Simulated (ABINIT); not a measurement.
# BaO (Fm-3m): G0W0 in ABINIT against the wavefunction cutoff in GW, part 2 of 2

Aim: move the wavefunction cutoff in GW of a G0W0 run on BaO (Fm-3m) over a wide range.

ABINIT 10.8.3; LDA and many-body steps on it, plane waves. Known limits of the many-body steps: not at the basis limit; no spin-orbit coupling; coarse k mesh.

So far. Step 2 (Screening, 4×4×4 mesh, 31 bands, screening to 106.1 eV): Local fields lower ε∞ by 10 %. On a Γ-centred mesh this coarse the value itself is usually too large, while a short band sum pulls it down. Step 5 (18 Ha): The gap on the mesh goes from 1.80 eV to 3.05 eV, a correction of +1.25 eV.

The database entry behind the starting cell differs from later determinations by our own check (about 0.7 % short), so it need not match the best structure at ambient conditions.

## (6) Screening, 4×4×4 mesh, 31 bands, screening to 106.1 eV

This step: RPA screening on LDA, plane waves, norm-conserving pseudopotentials.

run.abi reads:

```
acell 3*1.0 Angstrom
rprim 
  -0.000000000000 2.750000000000 2.750000000000
  2.750000000000 -0.000000000000 2.750000000000
  2.750000000000 2.750000000000 -0.000000000000
ntypat 2
znucl 56 8
natom 2
typat 1 2
xred 
  0.000000000000 0.000000000000 0.000000000000
  0.500000000000 0.500000000000 0.500000000000
pp_dirpath "pseudos"
pseudos "Ba.upf, O.upf"
ecut 36
ngkpt 4 4 4
nshiftk 1
shiftk 0 0 0
kptopt 1
chksymbreak 0
istwfk *1
occopt 1
irdwfk 1
optdriver 3
nband 31
ecuteps 3.9
inclvkb 2
awtr 1
symchi 1
ecutwfn 27
indata_prefix "in"
outdata_prefix "out"
tmpdata_prefix "tmp"
```

On the command line:

```sh
$ OMP_NUM_THREADS=1 mpirun -n 4 abinit run.abi > log
```

The log of the run:

```text
.Version 10.8.3 of ABINIT. v10.8.2 released Aug 2026.

 Symmetries : space group Fm -3 m (#225); Bravais cF (face-center cubic)
[... echo of the input left out ...]
== DATASET  1 ==================================================================
-   mpi_nproc: 4, omp_nthreads: 1 (-1 if OMP is not activated)

--- !DatasetInfo
iteration_state: {dtset: 1, }
dimensions: {natom: 2, nkpt: 8, mband: 31, nsppol: 1, nspinor: 1, nspden: 1, mpw: 1893, }
cutoff_energies: {ecut:  27.0, pawecutdg:  -1.0, }
[...]
--------------------------------------------------------------------------------
[... chi0 elements left out ...]
 For q-point:  0.000010 0.000020 0.000030
  dielectric constant =   4.3393
  dielectric constant without local fields =   4.8034

  Average fulfillment of the sum rule on Im[epsilon] for q-point    1 :     43.38  [%]
[... wings left out ...]
  q-point number  2        q = ( 0.250000, 0.000000, 0.000000) [r.l.u.]
--------------------------------------------------------------------------------
[... chi0 elements left out ...]
  Average fulfillment of the sum rule on Im[epsilon] for q-point    2 :     71.41  [%]

 [... 6 further q-points ...]
```

Elapsed: 3.6 s, on 4 MPI ranks of Arm Neoverse V2, shared host; peak memory 0.39 GiB.

This step gave:

```
ε∞ with local fields, on this mesh, along the program's q direction : 4.339
the same without local fields                                       : 4.803
plasma frequency                                                    : 23.03 eV
plane waves in the screening matrix                                 : 113
```

## (7) 27 Ha

This step: G0W0 on LDA, plane waves, norm-conserving pseudopotentials.

run.abi: that of step 6 with these lines changed.

```diff
@@ -23,8 +23,17 @@
 irdwfk 1
-optdriver 3
+optdriver 4
 nband 31
+gwcalctyp 0
+ecutsigx 27
+symsigma 1
+nkptgw 2
+kptgw 
+  0.5000000000 0.5000000000 0.0000000000
+  0.0000000000 0.0000000000 0.0000000000
+bdgw 
+  6 10
+  6 12
 ecuteps 3.9
-inclvkb 2
-awtr 1
-symchi 1
+irdscr 1
+ppmodel 1
 ecutwfn 27
```

The log of the run:

```text
.Version 10.8.3 of ABINIT. v10.8.2 released Aug 2026.

 Symmetries : space group Fm -3 m (#225); Bravais cF (face-center cubic)
[... echo of the input left out ...]
== DATASET  1 ==================================================================
-   mpi_nproc: 4, omp_nthreads: 1 (-1 if OMP is not activated)

--- !DatasetInfo
iteration_state: {dtset: 1, }
dimensions: {natom: 2, nkpt: 8, mband: 31, nsppol: 1, nspinor: 1, nspden: 1, mpw: 1893, }
cutoff_energies: {ecut:  27.0, pawecutdg:  -1.0, }
[...]
Band     E0 <VxcDFT>   SigX SigC(E0)      Z dSigC/dE  Sig(E)    E-E0       E
[...]
11  10.087 -10.115  -4.929  -3.477   0.844  -0.185  -8.672   1.442  11.529
       12  10.087 -10.115  -4.929  -3.477   0.844  -0.185  -8.672   1.442  11.529

== END DATASET(S) ==============================================================
================================================================================

 -outvars: echo values of variables after computation  --------
           etotal      0.0000000000E+00
            nband          31
             nkpt           8
          spgroup         225
 [... the other variables as echoed above ...]

 Calculation completed.
```

The job ended after 2.6 s (4 MPI ranks; peak memory 0.13 GiB; 10 s of CPU time).

This step gave:

```yaml
g0w0_gap_on_the_points_computed: 3.103 eV
starting_gap_on_the_mesh: 1.801 eV
k_of_the_valence_top: 0.5, 0.5, 0
k_of_the_conduction_bottom: 0.5, 0.5, 0
least_direct_g0w0_gap_on_the_computed_points: 3.103 eV
```

Against the run before, the gap moves by +0.051 eV.

## (8) Screening, 4×4×4 mesh, 31 bands, screening to 106.1 eV

This step: RPA screening on LDA, plane waves, norm-conserving pseudopotentials.

run.abi: that of step 7 with these lines changed.

```diff
@@ -23,18 +23,8 @@
 irdwfk 1
-optdriver 4
+optdriver 3
 nband 31
-gwcalctyp 0
-ecutsigx 27
-symsigma 1
-nkptgw 2
-kptgw 
-  0.5000000000 0.5000000000 0.0000000000
-  0.0000000000 0.0000000000 0.0000000000
-bdgw 
-  6 10
-  6 12
 ecuteps 3.9
-irdscr 1
-ppmodel 1
-ecutwfn 27
+inclvkb 2
+awtr 1
+symchi 1
 indata_prefix "in"
```

The log of the run:

```text
.Version 10.8.3 of ABINIT. v10.8.2 released Aug 2026.

 Symmetries : space group Fm -3 m (#225); Bravais cF (face-center cubic)
[... echo of the input left out ...]
== DATASET  1 ==================================================================
-   mpi_nproc: 4, omp_nthreads: 1 (-1 if OMP is not activated)

--- !DatasetInfo
iteration_state: {dtset: 1, }
dimensions: {natom: 2, nkpt: 8, mband: 31, nsppol: 1, nspinor: 1, nspden: 1, mpw: 2914, }
cutoff_energies: {ecut:  36.0, pawecutdg:  -1.0, }
[...]
--------------------------------------------------------------------------------
[... chi0 elements left out ...]
 For q-point:  0.000010 0.000020 0.000030
  dielectric constant =   4.3371
  dielectric constant without local fields =   4.8009

  Average fulfillment of the sum rule on Im[epsilon] for q-point    1 :     43.38  [%]
[... wings left out ...]
  q-point number  2        q = ( 0.250000, 0.000000, 0.000000) [r.l.u.]
--------------------------------------------------------------------------------
[... chi0 elements left out ...]
  Average fulfillment of the sum rule on Im[epsilon] for q-point    2 :     71.42  [%]

 [... 6 further q-points ...]
```

Wall time 4.3 s (4 MPI ranks); peak memory 0.47 GiB.

This step gave:

| Item | Value |
| --- | --- |
| ε∞ with local fields, on this mesh, along the program's q direction | 4.337 |
| the same without local fields | 4.801 |
| plasma frequency | 23.03 eV |
| plane waves in the screening matrix | 113 |

## (9) 36 Ha

This step: G0W0 on LDA, plane waves, norm-conserving pseudopotentials.

run.abi: that of step 8 with these lines changed.

```diff
@@ -23,8 +23,17 @@
 irdwfk 1
-optdriver 3
+optdriver 4
 nband 31
+gwcalctyp 0
+ecutsigx 36
+symsigma 1
+nkptgw 2
+kptgw 
+  0.5000000000 0.5000000000 0.0000000000
+  0.0000000000 0.0000000000 0.0000000000
+bdgw 
+  6 10
+  6 12
 ecuteps 3.9
-inclvkb 2
-awtr 1
-symchi 1
+irdscr 1
+ppmodel 1
 indata_prefix "in"
```

The log of the run:

```text
.Version 10.8.3 of ABINIT. v10.8.2 released Aug 2026.

 Symmetries : space group Fm -3 m (#225); Bravais cF (face-center cubic)
[... echo of the input left out ...]
== DATASET  1 ==================================================================
-   mpi_nproc: 4, omp_nthreads: 1 (-1 if OMP is not activated)

--- !DatasetInfo
iteration_state: {dtset: 1, }
dimensions: {natom: 2, nkpt: 8, mband: 31, nsppol: 1, nspinor: 1, nspden: 1, mpw: 2914, }
cutoff_energies: {ecut:  36.0, pawecutdg:  -1.0, }
[...]
Band     E0 <VxcDFT>   SigX SigC(E0)      Z dSigC/dE  Sig(E)    E-E0       E
[...]
11  10.087 -10.115  -4.929  -3.477   0.844  -0.185  -8.672   1.442  11.529
       12  10.087 -10.115  -4.929  -3.477   0.844  -0.185  -8.672   1.442  11.529

== END DATASET(S) ==============================================================
================================================================================

 -outvars: echo values of variables after computation  --------
           etotal      0.0000000000E+00
            nband          31
             nkpt           8
          spgroup         225
 [... the other variables as echoed above ...]

 Calculation completed.
```

Elapsed: 2.9 s, on 4 MPI ranks; peak memory 0.15 GiB; 11 s of CPU time.

Numbers from this step:

```
G0W0 gap on the points computed              : 3.112 eV
starting gap on the mesh                     : 1.801 eV
k of the valence top                         : 0.5, 0.5, 0
k of the conduction bottom                   : 0.5, 0.5, 0
least direct G0W0 gap on the computed points : 3.112 eV
```

Against the run before, the gap moves by +0.009 eV.

## (10) The runs together

Times are wall times on 4 MPI ranks of Arm Neoverse V2, shared host, good to a factor of about two. A run's time includes the screening step that it read.

| run | mesh | bands | screening cutoff (eV) | DFT gap (eV) | gap on the mesh (eV) | direct (eV) | ε∞ used | time |
| --- | --- | --- | --- | --- | --- | --- | --- | --- |
| 10.8 Ha | 4×4×4 | 31 | 106.1 | 1.801 | 2.965 | 2.965 | 4.46 | 4.9 s |
| 18 Ha | 4×4×4 | 31 | 106.1 | 1.801 | 3.052 | 3.052 | 4.36 | 5.9 s |
| 27 Ha | 4×4×4 | 31 | 106.1 | 1.801 | 3.103 | 3.103 | 4.34 | 6.2 s |
| 36 Ha | 4×4×4 | 31 | 106.1 | 1.801 | 3.112 | 3.112 | 4.34 | 7.2 s |

## (11) What came out

| Quantity | Value |
| --- | --- |
| 10.8 Ha | 2.965 eV |
| 18 Ha | 3.052 eV |
| 27 Ha | 3.103 eV |
| 36 Ha | 3.112 eV |
| known limits | not at the basis limit; no spin-orbit coupling; coarse k mesh |

The setting moved: wavefunction cutoff in GW. From 10.8 Ha to 36 Ha the gap moves by +0.15 eV. It holds to 0.03 eV from 27 Ha on. Bands and screening cutoff are coupled, so a series along one setting does not show full convergence. The exchange cutoff follows the wavefunction cutoff here. Bands and cutoff are finite, so the gap is not at the basis limit. The miss can reach some tenths of an eV and take either sign; the mesh is an error of its own. In the G0W0 runs levels were corrected at 2 k points alone, so a gap called «on the mesh» is the least over those, and an edge elsewhere would be missed. The 4×4×4 mesh is coarse for this cell, which bears on the long-range parts of exchange and screening. The many-body steps are scalar-relativistic: spin-orbit coupling is not in them.

[Paths, hosts, dates, memory and timing lines, banners, echoed tables and standing remarks are left out of the program output.]

[Logs are printed without paths, hosts, clocks, repeated set-up lines and the standing remarks that a program may print on its own settings, such as how far it seeks lower states.]

[Runs of the session that timed out or met a known fault of the program may be left out.]

[Hosts, paths, dates, database ids (printed as entryN), source tags and the programs' standing remarks are cut or masked in the printed files.]

[G0W0 gaps are taken among the corrected bands and points alone; a level outside them can change the order at an edge.]

[Where the unnamed code stands beside ABINIT at settings called matched, ABINIT's density can come from a denser mesh and the files from another edition; pairs whose starting gaps differed by over 0.03 eV were left out, so agreement reads better than it is.]
